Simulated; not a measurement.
## LiMgVO4 (Cmcm): V_Li, q = +1

Aim: the structure, spin and electronic states of V_Li in LiMgVO4 (Cmcm) with charge +1. The model is a cell of 56 host atoms with 1 Li taken out.

Method: plane-wave PAW DFT, PBEsol; relaxation and single points of a defect supercell at fixed charge in a uniform background.

**1. Starting point**

The cell holds 55 atoms: 7 Li, 8 Mg, 8 V and 32 O. Cell: a = 10.594 Å, b = 8.385 Å, c = 10.248 Å, α = 68.5°, β = 47.4°, γ = 64.1°. It derives from LiMgVO4 (space group Cmcm). Nearest the centre at fractional (0.544, 0.706, 0.294): O24 at 1.93 Å, O54 at 1.93 Å, O51 at 2.08 Å, O30 at 2.08 Å, V22 at 2.64 Å, O50 at 3.08 Å, O28 at 3.08 Å, V18 at 3.12 Å. The cell carries charge +1.

Screening for the image-charge correction: ε∞ = (3.63, 3.69, 3.60), ε0 = (12.15, 8.58, 7.38), from a response run on this crystal (DFPT, PBEsol) at that run's own cell.

The cell's shortest repeat is 8.4 Å.

Spin is on, and the cell's moment is fixed at 2 μB.

**2. Relaxing the atoms, PBEsol**

Each atom starts 0.05 Å or so off its site in a random direction: a symmetric start keeps its symmetry, and would miss off-centre moves and Jahn–Teller distortions. Forces are taken at one point at (¼, ¼, ¼). The cell holds 1 electron fewer than the neutral one, with a uniform background that keeps it neutral on the whole. The moment is locked at 2 μB to get this spin state; other moments, where tried, are runs of their own.

File qp1_M2.relax/input.yaml:

```yaml
crystal:
  lattice:
    - [0.0, 8.5717248, 6.22503206]
    - [5.61714234, 0.0, 6.22503206]
    - [5.61714234, 8.5717248, 0.0]
  atoms:
    - { symbol: Li, position: [0.4561773, 0.2938227, 0.2061773] }
    - { symbol: Li, position: [0.4561773, 0.2938227, 0.7061773] }
    - { symbol: Li, position: [0.9561773, 0.7938227, 0.2061773] }
    - { symbol: Li, position: [0.9561773, 0.7938227, 0.7061773] }
    - { symbol: Li, position: [0.0438227, 0.2061773, 0.2938227] }
    - { symbol: Li, position: [0.0438227, 0.2061773, 0.7938227] }
    - { symbol: Li, position: [0.5438227, 0.7061773, 0.7938227] }
    - { symbol: Mg, position: [0.0, 0.5, 0.0] }
    - { symbol: Mg, position: [0.0, 0.5, 0.5] }
    - { symbol: Mg, position: [0.5, 0.0, 0.0] }
    - { symbol: Mg, position: [0.5, 0.0, 0.5] }
    - { symbol: Mg, position: [0.25, 0.75, 0.25] }
    - { symbol: Mg, position: [0.25, 0.75, 0.75] }
    - { symbol: Mg, position: [0.75, 0.25, 0.25] }
    - { symbol: Mg, position: [0.75, 0.25, 0.75] }
    - { symbol: V, position: [0.30234376, 0.44765624, 0.05234376] }
    - { symbol: V, position: [0.30234376, 0.44765624, 0.55234376] }
    - { symbol: V, position: [0.80234376, 0.94765624, 0.05234376] }
    - { symbol: V, position: [0.80234376, 0.94765624, 0.55234376] }
    - { symbol: V, position: [0.19765624, 0.05234376, 0.44765624] }
    - { symbol: V, position: [0.19765624, 0.05234376, 0.94765624] }
    - { symbol: V, position: [0.69765624, 0.55234376, 0.44765624] }
    - { symbol: V, position: [0.69765624, 0.55234376, 0.94765624] }
    - { symbol: O, position: [0.35567399, 0.61446977, 0.38553023] }
    - { symbol: O, position: [0.35567399, 0.61446977, 0.88553023] }
    - { symbol: O, position: [0.85567399, 0.11446977, 0.38553023] }
    - { symbol: O, position: [0.85567399, 0.11446977, 0.88553023] }
    - { symbol: O, position: [0.25754378, 0.99245622, 0.26235582] }
    - { symbol: O, position: [0.25754378, 0.99245622, 0.76235582] }
    - { symbol: O, position: [0.75754378, 0.49245622, 0.26235582] }
    - { symbol: O, position: [0.75754378, 0.49245622, 0.76235582] }
    - { symbol: O, position: [0.24245622, 0.50754378, 0.23764418] }
    - { symbol: O, position: [0.24245622, 0.50754378, 0.73764418] }
    - { symbol: O, position: [0.74245622, 0.00754378, 0.23764418] }
    - { symbol: O, position: [0.74245622, 0.00754378, 0.73764418] }
    - { symbol: O, position: [0.36446977, 0.10567399, 0.39432601] }
    - { symbol: O, position: [0.36446977, 0.10567399, 0.89432601] }
    - { symbol: O, position: [0.86446977, 0.60567399, 0.39432601] }
    - { symbol: O, position: [0.86446977, 0.60567399, 0.89432601] }
    - { symbol: O, position: [0.14432601, 0.88553023, 0.11446977] }
    - { symbol: O, position: [0.14432601, 0.88553023, 0.61446977] }
    - { symbol: O, position: [0.64432601, 0.38553023, 0.11446977] }
    - { symbol: O, position: [0.64432601, 0.38553023, 0.61446977] }
    - { symbol: O, position: [0.48764418, 0.26235582, 0.49245622] }
    - { symbol: O, position: [0.48764418, 0.26235582, 0.99245622] }
    - { symbol: O, position: [0.98764418, 0.76235582, 0.49245622] }
    - { symbol: O, position: [0.98764418, 0.76235582, 0.99245622] }
    - { symbol: O, position: [0.01235582, 0.23764418, 0.00754378] }
    - { symbol: O, position: [0.01235582, 0.23764418, 0.50754378] }
    - { symbol: O, position: [0.51235582, 0.73764418, 0.00754378] }
    - { symbol: O, position: [0.51235582, 0.73764418, 0.50754378] }
    - { symbol: O, position: [0.13553023, 0.39432601, 0.10567399] }
    - { symbol: O, position: [0.13553023, 0.39432601, 0.60567399] }
    - { symbol: O, position: [0.63553023, 0.89432601, 0.10567399] }
    - { symbol: O, position: [0.63553023, 0.89432601, 0.60567399] }
  host:
    repeats: [1, 1, 1]
    atoms:
      - { symbol: Li, position: [0.4561773, 0.2938227, 0.2061773] }
      - { symbol: Li, position: [0.4561773, 0.2938227, 0.7061773] }
      # ... 54 more atoms of the perfect host
total_charge: 1
basis:
  ecutwfc: 420
  xc_grid: 2
hamiltonian:
  xc: pbesol
kpoints:
  mp_grid: { grid: [1, 1, 1], shift: [0.25, 0.25, 0.25] }
magnetization:
  spin_polarized: true
  initial_magnetization: 2
  spin_locking: { lock_magnetization: hard }
scf:
  occupations: { method: fixed }
  max_iter: 80
output:
  forces: true
  charged_corrections:
    epsilon: [3.63, 3.69, 3.6]
    static_epsilon: [12.15, 8.58, 7.38]
    defect_position: [0.543823, 0.706177, 0.293823]
relax:
  f_tol: 0.02
  max_steps: 80
  random_displacement: { amplitude: 0.05, seed: 5107 }
checkpoint:
  write: "../qp1_M2.relax.run"
  compress: false
  write_wavefunctions: true
  write_every: 100000
```

On the command line:

```sh
$ dft run input.yaml --threads 4 --pin off --max-ram 7536MiB --backend cpu --events-out ev --progress --plain --runs-dir out
```

Numbers of over 12 decimals in the logs are rounded to 6 here.

What it wrote:

```text
[... repeated set-up lines and file paths are left out, and long positions are rounded to six places ...]
Engine: dft, aarch64-unknown-linux-gnu
Pseudopotentials: kind: paw
Pseudopotential: Li, paw, valence charge 3, recommended cutoff 420 eV (normal), Li.paw
Pseudopotential: Mg, paw, valence charge 10, recommended cutoff 420 eV (normal), Mg.paw
Pseudopotential: V, paw, valence charge 13, recommended cutoff 420 eV (normal), V.paw
Pseudopotential: O, paw, valence charge 6, recommended cutoff 420 eV (normal), O.paw
Functional definition: PBEsol
  exchange = pbesol_x
  correlation = pbesol_c
Crystal: 55 atoms, lattice volume = 599.453 Å³
Basis set: ecut = 420 eV, 11639 PW (Γ), exchange–correlation on 144×120×144 points (8 copies of the dense FFT grid, shifted against one another)
Bands: 254, of which v1, the nominal top of the filled ones, is band 198 counted from 1 (197 counted from 0)
Symmetry: 1 space group operations
k-points: 1
Non-local potential: Li, projectors of the file, l = 0: 3, l = 1: 2, l = 2: 1
Non-local potential: Mg, projectors of the file, l = 0: 3, l = 1: 2, l = 2: 1
Non-local potential: V, projectors of the file, l = 0: 3, l = 1: 2, l = 2: 3, l = 3: 1
Non-local potential: O, projectors of the file, l = 0: 2, l = 1: 2, l = 2: 1
PAW form: soft (Blöchl's): semilocal exchange-correlation on the pseudo side does not see the compensation charge
PAW frozen core: Mg, regenerated for the run's functional, and the local potential with it (the file was generated under x = pbe(κ = 0.804, μ = 0.219515), c = pbe(β = 0.066725))
PAW frozen core: V, regenerated for the run's functional, and the local potential with it (the file was generated under x = pbe(κ = 0.804, μ = 0.219515), c = pbe(β = 0.066725))
PAW frozen core: O, regenerated for the run's functional, and the local potential with it (the file was generated under x = pbe(κ = 0.804, μ = 0.219515), c = pbe(β = 0.066725))
PAW one-centre angular grid: Li, 110 points (default); XC on 64 Gauss nodes
PAW one-centre angular grid: Mg, 110 points (default); XC on 64 Gauss nodes
PAW one-centre angular grid: V, 590 points (default); XC on 64 Gauss nodes
PAW one-centre angular grid: O, 110 points (default); XC on 64 Gauss nodes
Initial density: superposition of atomic densities (chi_scale 0.1, normalization cell, long waves kept (reshape's long-wave potential 0.18 eV rms))
Starting moments: Σ|m| = 2 μB on 55 of 55 sites
Initial wavefunctions: pseudopotential atomic-orbital guess
Functional: x = pbesol(κ = 0.804, μ = 0.123457), c = pbesol(β = 0.046)
SCF iter   1: F=—  HF=-57820.121143 eV  |F-HF|=—  |Δ(HF+E_count)|=         —  Δρ=6.18e-2 (↑5.12e-2 ↓6.18e-2)  dr2=9.68e1  dr2_m=7.89e-1  M=2.000 μB ∫|m|=2.073 μB  β_m=0.30  ethr=3.10e-3  ⟨swp⟩=4.0  Hψ=1300  notcnv=0  defer=100
preconditioner: auto → Resta (q_TF=auto, 2.546 Å⁻¹)  ε∞=5.9  [insulator: Δε(μ)=0.105 eV  Ē_g=10.940 eV  n_scr=174 (ndim 8)  ℏωp=24.2 eV  f_vac=0.003  ε∞_Penn≈5.9]
spin=Collinear: Resta preconditioning applied to the charge; magnetization (m = ρ↑ − ρ↓) channel mixes plain (no charge-response kernel on spin).
SCF iter   2: F=—  HF=-57810.895594 eV  |F-HF|=—  |Δ(HF+E_count)|=    9.23e0  Δρ=3.39e-2 (↑3.28e-2 ↓3.39e-2)  dr2=2.21e1  dr2_m=2.43e-1  M=2.000 μB ∫|m|=2.092 μB  β_m=0.29  ethr=3.10e-3  ⟨swp⟩=2.5  Hψ=920  notcnv=0  defer=106
SCF iter   3: F=—  HF=-57808.304619 eV  |F-HF|=—  |Δ(HF+E_count)|=    2.59e0  Δρ=2.21e-2 (↑1.89e-2 ↓2.21e-2)  dr2=8.64e0  dr2_m=2.38e-1  M=2.000 μB ∫|m|=2.153 μB  β_m=0.48  ethr=3.10e-3  ⟨swp⟩=2.0  Hψ=734  notcnv=0  defer=104
SCF iter   4: F=—  HF=-57807.569800 eV  |F-HF|=—  |Δ(HF+E_count)|=   7.35e-1  Δρ=2.32e-2 (↑1.21e-2 ↓2.32e-2)  dr2=7.69e0  dr2_m=3.18e-1  M=2.000 μB ∫|m|=2.380 μB  β_m=0.38  ethr=2.18e-3  ⟨swp⟩=2.5  Hψ=886  notcnv=0  defer=103
SCF iter   5: F=—  HF=-57806.817682 eV  |F-HF|=—  |Δ(HF+E_count)|=   7.52e-1  Δρ=5.78e-3 (↑4.36e-3 ↓5.78e-3)  dr2=6.98e-1  dr2_m=1.13e-2  M=2.000 μB ∫|m|=2.413 μB  β_m=0.43  ethr=1.94e-3  ⟨swp⟩=2.0  Hψ=594  notcnv=0  defer=106
SCF iter   6: F=—  HF=-57806.800674 eV  |F-HF|=—  |Δ(HF+E_count)|=   1.70e-2  Δρ=5.21e-3 (↑2.54e-3 ↓5.21e-3)  dr2=3.12e-1  dr2_m=2.98e-2  M=2.000 μB ∫|m|=2.458 μB  β_m=0.47  ethr=1.76e-4  ⟨swp⟩=2.0  Hψ=536  notcnv=0  defer=108
SCF iter   7: F=—  HF=-57806.829588 eV  |F-HF|=—  |Δ(HF+E_count)|=   2.89e-2  Δρ=5.47e-3 (↑1.96e-3 ↓5.47e-3)  dr2=3.40e-1  dr2_m=2.62e-2  M=2.000 μB ∫|m|=2.496 μB  β_m=0.41  ethr=7.87e-5  ⟨swp⟩=2.5  Hψ=590  notcnv=0  defer=108
SCF iter   8: F=—  HF=-57806.819441 eV  |F-HF|=—  |Δ(HF+E_count)|=   1.01e-2  Δρ=3.22e-3 (↑1.16e-3 ↓3.22e-3)  dr2=1.09e-1  dr2_m=1.08e-2  M=2.000 μB ∫|m|=2.505 μB  β_m=0.37  ethr=7.87e-5  ⟨swp⟩=2.0  Hψ=466  notcnv=0  defer=108
SCF iter   9: F=—  HF=-57806.818309 eV  |F-HF|=—  |Δ(HF+E_count)|=   1.13e-3  Δρ=1.21e-3 (↑6.33e-4 ↓1.21e-3)  dr2=1.68e-2  dr2_m=1.71e-3  M=2.000 μB ∫|m|=2.515 μB  β_m=0.45  ethr=2.75e-5  ⟨swp⟩=2.0  Hψ=470  notcnv=0  defer=108
SCF iter  10: F=—  HF=-57806.821811 eV  |F-HF|=—  |Δ(HF+E_count)|=   3.50e-3  Δρ=7.44e-4 (↑4.05e-4 ↓7.44e-4)  dr2=6.70e-3  dr2_m=5.80e-4  M=2.000 μB ∫|m|=2.523 μB  β_m=0.45  ethr=4.25e-6  ⟨swp⟩=2.0  Hψ=599  notcnv=0  defer=108
SCF iter  11: F=—  HF=-57806.823610 eV  |F-HF|=—  |Δ(HF+E_count)|=   1.80e-3  Δρ=4.06e-4 (↑2.28e-4 ↓4.06e-4)  dr2=2.11e-3  dr2_m=1.94e-4  M=2.000 μB ∫|m|=2.527 μB  β_m=0.49  ethr=1.69e-6  ⟨swp⟩=2.0  Hψ=704  notcnv=0  defer=108
SCF iter  12: F=—  HF=-57806.824148 eV  |F-HF|=—  |Δ(HF+E_count)|=   5.38e-4  Δρ=2.73e-4 (↑1.35e-4 ↓2.73e-4)  dr2=9.56e-4  dr2_m=7.20e-5  M=2.000 μB ∫|m|=2.529 μB  β_m=0.43  ethr=5.33e-7  ⟨swp⟩=2.0  Hψ=606  notcnv=0  defer=108
SCF iter  13: F=—  HF=-57806.824233 eV  |F-HF|=—  |Δ(HF+E_count)|=   8.50e-5  Δρ=1.36e-4 (↑5.97e-5 ↓1.36e-4)  dr2=2.26e-4  dr2_m=2.09e-5  M=2.000 μB ∫|m|=2.529 μB  β_m=0.50  ethr=2.41e-7  ⟨swp⟩=2.0  Hψ=594  notcnv=0  defer=108
SCF iter  14: F=—  HF=-57806.824267 eV  |F-HF|=—  |Δ(HF+E_count)|=   3.38e-5  Δρ=6.63e-5 (↑3.63e-5 ↓6.63e-5)  dr2=7.74e-5  dr2_m=3.53e-6  M=2.000 μB ∫|m|=2.529 μB  β_m=0.58  ethr=5.70e-8  ⟨swp⟩=2.0  Hψ=523  notcnv=0  defer=108
SCF iter  15: F=—  HF=-57806.824295 eV  |F-HF|=—  |Δ(HF+E_count)|=   2.87e-5  Δρ=5.60e-5 (↑2.44e-5 ↓5.60e-5)  dr2=3.95e-5  dr2_m=3.49e-6  M=2.000 μB ∫|m|=2.528 μB  β_m=0.65  ethr=1.95e-8  ⟨swp⟩=2.0  Hψ=599  notcnv=0  defer=108
SCF iter  16: F=—  HF=-57806.824301 eV  |F-HF|=—  |Δ(HF+E_count)|=   5.02e-6  Δρ=3.84e-5 (↑2.57e-5 ↓3.84e-5)  dr2=2.68e-5  dr2_m=6.88e-7  M=2.000 μB ∫|m|=2.528 μB  β_m=0.55  ethr=9.97e-9  ⟨swp⟩=2.0  Hψ=597  notcnv=0  defer=108
[...]
relax step   8: F+E_penalty+E_count = -57808.22345278 eV  Δ(F+E_penalty+E_count) = -1.618e-4 eV  max|allowed force component| = 3.427e-2 eV/Å  Δτ_max = 0.0060 Å  (14 SCF iters, accepted)
SCF iter   1: F=—  HF=-57808.222736 eV  |F-HF|=—  |Δ(HF+E_count)|=         —  Δρ=1.76e-4 (↑5.73e-5 ↓1.76e-4)  dr2=2.67e-4  dr2_m=3.41e-5  M=2.000 μB ∫|m|=2.518 μB  β_m=0.30  ethr=1.92e-7  ⟨swp⟩=4.5  Hψ=916  notcnv=0  defer=108
SCF iter   2: F=—  HF=-57808.222783 eV  |F-HF|=—  |Δ(HF+E_count)|=   4.71e-5  Δρ=2.02e-4 (↑5.20e-5 ↓2.02e-4)  dr2=3.64e-4  dr2_m=4.54e-5  M=2.000 μB ∫|m|=2.519 μB  β_m=0.25  ethr=6.73e-8  ⟨swp⟩=1.0  Hψ=532  notcnv=0  defer=91
SCF iter   3: F=—  HF=-57808.222749 eV  |F-HF|=—  |Δ(HF+E_count)|=   3.37e-5  Δρ=1.06e-4 (↑3.82e-5 ↓1.06e-4)  dr2=8.85e-5  dr2_m=1.38e-5  M=2.000 μB ∫|m|=2.518 μB  β_m=0.24  ethr=6.73e-8  ⟨swp⟩=2.0  Hψ=424  notcnv=0  defer=91
SCF iter   4: F=—  HF=-57808.223567 eV  |F-HF|=—  |Δ(HF+E_count)|=   8.18e-4  Δρ=5.60e-5 (↑2.72e-5 ↓5.60e-5)  dr2=2.20e-5  dr2_m=3.95e-6  M=2.000 μB ∫|m|=2.519 μB  β_m=0.27  ethr=2.23e-8  ⟨swp⟩=1.0  Hψ=417  notcnv=0  defer=91
SCF iter   5: F=—  HF=-57808.223567 eV  |F-HF|=—  |Δ(HF+E_count)|=   4.05e-9  Δρ=3.54e-5 (↑1.50e-5 ↓3.54e-5)  dr2=1.18e-5  dr2_m=1.38e-6  M=2.000 μB ∫|m|=2.519 μB  β_m=0.24  ethr=5.56e-9  ⟨swp⟩=2.0  Hψ=523  notcnv=0  defer=91
SCF iter   6: F=—  HF=-57808.223567 eV  |F-HF|=—  |Δ(HF+E_count)|=   4.02e-7  Δρ=7.93e-6 (↑6.04e-6 ↓7.93e-6)  dr2=6.91e-7  dr2_m=1.03e-7  M=2.000 μB ∫|m|=2.519 μB  β_m=0.28  ethr=2.98e-9  ⟨swp⟩=1.5  Hψ=418  notcnv=0  defer=91
SCF iter   7: F=—  HF=-57808.223567 eV  |F-HF|=—  |Δ(HF+E_count)|=   3.03e-8  Δρ=5.69e-6 (↑4.10e-6 ↓5.69e-6)  dr2=2.84e-7  dr2_m=4.63e-8  M=2.000 μB ∫|m|=2.519 μB  β_m=0.37  ethr=1.74e-10  ⟨swp⟩=2.5  Hψ=624  notcnv=0  defer=91
SCF iter   8: F=—  HF=-57808.223567 eV  |F-HF|=—  |Δ(HF+E_count)|=   4.24e-8  Δρ=3.50e-6 (↑2.42e-6 ↓3.50e-6)  dr2=1.14e-7  dr2_m=1.58e-8  M=2.000 μB ∫|m|=2.519 μB  β_m=0.42  ethr=7.17e-11  ⟨swp⟩=3.0  Hψ=711  notcnv=0  defer=91
iter 9 did not close the SCF: its close was put off for a magnetic moment that had not settled (scf_convergence_deferred on its scf_iter line)
SCF iter   9: F=-57808.223567 eV  HF=-57808.223567 eV  |F-HF|=7.28e-9  |Δ(HF+E_count)|=   2.52e-8  Δρ=1.27e-6 (↑8.25e-7 ↓1.27e-6)  dr2=2.14e-8  dr2_m=1.83e-9  M=2.000 μB ∫|m|=2.519 μB  β_m=0.42  ethr=2.53e-11  ⟨swp⟩=3.0  Hψ=1255  notcnv=0
SCF iter  10: F=-57808.223567 eV  HF=-57808.223567 eV  |F-HF|=1.12e-9  |Δ(HF+E_count)|=   2.90e-9  Δρ=7.13e-7 (↑4.97e-7 ↓7.13e-7)  dr2=6.38e-9  dr2_m=4.35e-10  M=2.000 μB ∫|m|=2.519 μB  ethr=5.40e-12  ⟨swp⟩=1.0  Hψ=1125  notcnv=0
SCF 9 converged in 10 iterations: F = -57808.223567 eV  dr2 = 6.38e-9
relax step   9: F+E_penalty+E_count = -57808.22356693 eV  Δ(F+E_penalty+E_count) = -1.141e-4 eV  max|allowed force component| = 2.684e-3 eV/Å  Δτ_max = 0.0023 Å  (10 SCF iters, accepted)
NSCF: frozen V_eff on 1 k-points
the band table was solved once a step of the walk had ended and its energy, with any forces and stress, was formed, with the checks that follow a solve (2097 applications of the Hamiltonian). They found nothing against the state; [...]
SCF converged after 10 iterations
Stability checked in part: among states of this total moment the steps that led to this state did not find it unstable. No probe was made; neither looks for a lower state of another moment (fixed_total_moment; see scf.lower_state_search)
Magnetization: 2.0000 μB (199.0000 up, 197.0000 down)
Absolute magnetization: 2.5200 μB (∫|ρ↑−ρ↓|, with the PAW one-centre terms)
Spin contamination: 0.0076 ħ² per cell (⟨S²⟩ above its minimum at these occupations)
Per-site moments (μB) at R_I (Å): [(-0.000360275, 0.788781), (-0.00046392, 0.793191), (-0.00047098, 0.793411), [... 52 left out ...]
Free energy (F): -57808.223567 eV
Harris-Foulkes:  -57808.223567 eV  (|F-HF|=1.12e-9)
Internal energy: -57808.223567 eV  (E = F + TS)
E sigma→0 (E₀):  -57808.223567 eV
Fermi energy:    4.954074 (↑ 4.823748, ↓ 4.954074) eV
--- Per-component energies (eV) ---
  E_band       = -5843.722777
  E_kinetic    = 9044.613821
  E_local      = -36392.832778  (includes V_loc(G=0)·N_el)
  E_nonlocal   = 1684.434439
  E_hartree    = 13746.817214
  E_xc         = -3666.376477
  E_vxc        = -4697.858550  (∫ρ·V_xc dr)
  E_paw        = -15926.913110  (= ΣΔE_a)
  E_vpaw       = -2975.794926  (= ΣTr[D̂ρ^β])
  E_aug_tail   = 0.080809  (compensation charges beyond the density's cutoff)
  E_ewald      = -26300.845029
  E_core_change = 2.797544  (= ΣΔE_core)
  E_smearing   = -0.000000  (= −TS)
  E_closure    = 0.000000  (closes the sum)
  E_deformation_potential = 15.403329  (in the stress; not in F)
  Σ components = -57808.223567   (vs F -57808.223567, Δ=0.00e0)
--- Forces (eV/Å), atoms counted from 1 ---
  atom   1  Li     0.00020705     0.00042547     0.00154697
  atom   2  Li     0.00014903    -0.00001686     0.00115406
  [... 14 atoms left out ...]
  atom  17  V     -0.00141149    -0.00014838     0.00021467
  atom  18  V     -0.00047515     0.00112127     0.00025396
  [... 3 atoms left out ...]
  atom  22  V     -0.00081814    -0.00096457     0.00268350
  [... 1 atom left out ...]
  atom  24  O      0.00027151     0.00109926    -0.00029110
  [... 3 atoms left out ...]
  atom  28  O     -0.00039961     0.00018617     0.00043609
  [... 1 atom left out ...]
  atom  30  O     -0.00051623     0.00059839    -0.00064373
  [... 5 atoms left out ...]
  atom  36  O     -0.00119696     0.00074089    -0.00061088
  [... 13 atoms left out ...]
  atom  50  O     -0.00019965     0.00103669     0.00050973
  atom  51  O      0.00022735    -0.00006901    -0.00160861
  [... 2 atoms left out ...]
  atom  54  O     -0.00001824    -0.00111371    -0.00031685
  [... 1 atom left out ...]
  max |Σ_I F_I| component: 2.34e-5 eV/Å
--- Charged-cell corrections in eV (Makov–Payne, q = +1.000 e, ε = [12.150, 8.580, 7.380]) ---
  F (periodic)     = -57808.223567  (uncorrected; the corrections below are reported, never added to it)
  E_corr1          = +0.266744  (monopole, q²α_M/2ε̄L, of the cell on which ε is isotropic)
  F Makov-Payne    = -57807.956823  (F + E_corr1; no measured alignment; for a localised charge, not one spread in a band: unchecked)
  no potential alignment in this run, which stands beside a crystal: run the host's input off dft write-host-input, and read the two finished runs by dft place-levels (neither reads a slab, a wire or a sheet, whose cell leaves a vacuum)
--- Band table (eV) ---
  k-point 0 ↑: bands = ["-66.8717", "-66.8626", "-66.8277", "-66.8132", [... 246 left out ...] "14.9276", "15.0149", "15.2608", "15.4684"]
  k-point 0 ↓: bands = ["-66.8722", "-66.8630", "-66.8281", "-66.8136", [... 246 left out ...] "14.9695", "15.0458", "15.2817", "15.4983"]
--- Relaxed structure (9 steps of the walk, 9 accepted, 0 SCFs on fresh bases) ---
  F+E_penalty+E_count = -57808.22356693 eV   max|allowed force component| = 2.684e-3 eV/Å
  atoms:
    - { symbol: Li, position: [0.457535, 0.294408, 0.203827] }
    - { symbol: Li, position: [0.457803, 0.294609, 0.703792] }
    [... 14 atoms left out ...]
    - { symbol: V, position: [0.302784, 0.446699, 0.551681] }
    - { symbol: V, position: [0.802542, 0.947050, 0.052038] }
    [... 3 atoms left out ...]
    - { symbol: V, position: [0.696510, 0.554412, 0.444412] }
    [... 1 atom left out ...]
    - { symbol: O, position: [0.349070, 0.612036, 0.387279] }
    [... 3 atoms left out ...]
    - { symbol: O, position: [0.254747, 0.995116, 0.260366] }
    [... 1 atom left out ...]
    - { symbol: O, position: [0.769116, 0.480626, 0.261177] }
    [... 5 atoms left out ...]
    - { symbol: O, position: [0.366830, 0.107479, 0.389989] }
    [... 13 atoms left out ...]
    - { symbol: O, position: [0.511458, 0.738962, 0.003564] }
    - { symbol: O, position: [0.513090, 0.738415, 0.516767] }
    [... 2 atoms left out ...]
    - { symbol: O, position: [0.636860, 0.898709, 0.100908] }
    [... 1 atom left out ...]
```

Wall time 3.4 min (4 threads of Arm Neoverse V1, shared host); peak memory 1.9 GiB.

The steps of the relaxation:

```tsv
step	energy less that of the first step (eV)	largest force component (eV/Å)
1	0.0000	3.6234
2	-0.9383	1.7837
3	-1.3393	0.3458
4	-1.3806	0.1942
5	-1.3968	0.0680
6	-1.3984	0.0623
7	-1.3990	0.0309
8	-1.3992	0.0343
9	-1.3993	0.0027
```

The atoms that moved most (Å, from the sites as typed, ahead of the random displacement, the mean shift of all atoms taken out):

```tsv
atom	dx	dy	dz	length
O30	-0.066	0.094	-0.004	0.115
O51	0.063	0.090	0.007	0.110
O24	0.003	-0.037	-0.059	0.069
Li5	0.045	-0.017	-0.006	0.049
O53	-0.005	0.011	-0.040	0.042
O54	0.005	-0.025	0.033	0.042
Li7	-0.036	-0.017	-0.005	0.040
O50	-0.008	-0.037	0.000	0.038
```

The largest force component ends at 0.0027 eV/Å, within the tolerance of 0.02 eV/Å. The energy fell by 1.40 eV, counted from the randomly displaced start.

The atoms nearest to the centre after the run:

```tsv
atom	distance (Å)
O54	1.973
O24	1.997
O51	2.184
O30	2.198
V22	2.600
V18	3.113
O28	3.115
V17	3.119
O50	3.121
```

(Part 1 of 2 ends here.)

[Logs are printed without paths, hosts, clocks, repeated set-up lines and the standing remarks that a program may print on its own settings, such as how far it seeks lower states.]

[Hosts, paths, dates, database ids (printed as entryN), source tags and the programs' standing remarks are cut or masked in the printed files.]

[A defect's name tells the site on which it was built; relaxed atoms can leave that site.]

[For some hosts the program warned that the k-mesh of the response run may be too coarse for force constants and the static dielectric constant; such warnings are not shown here.]
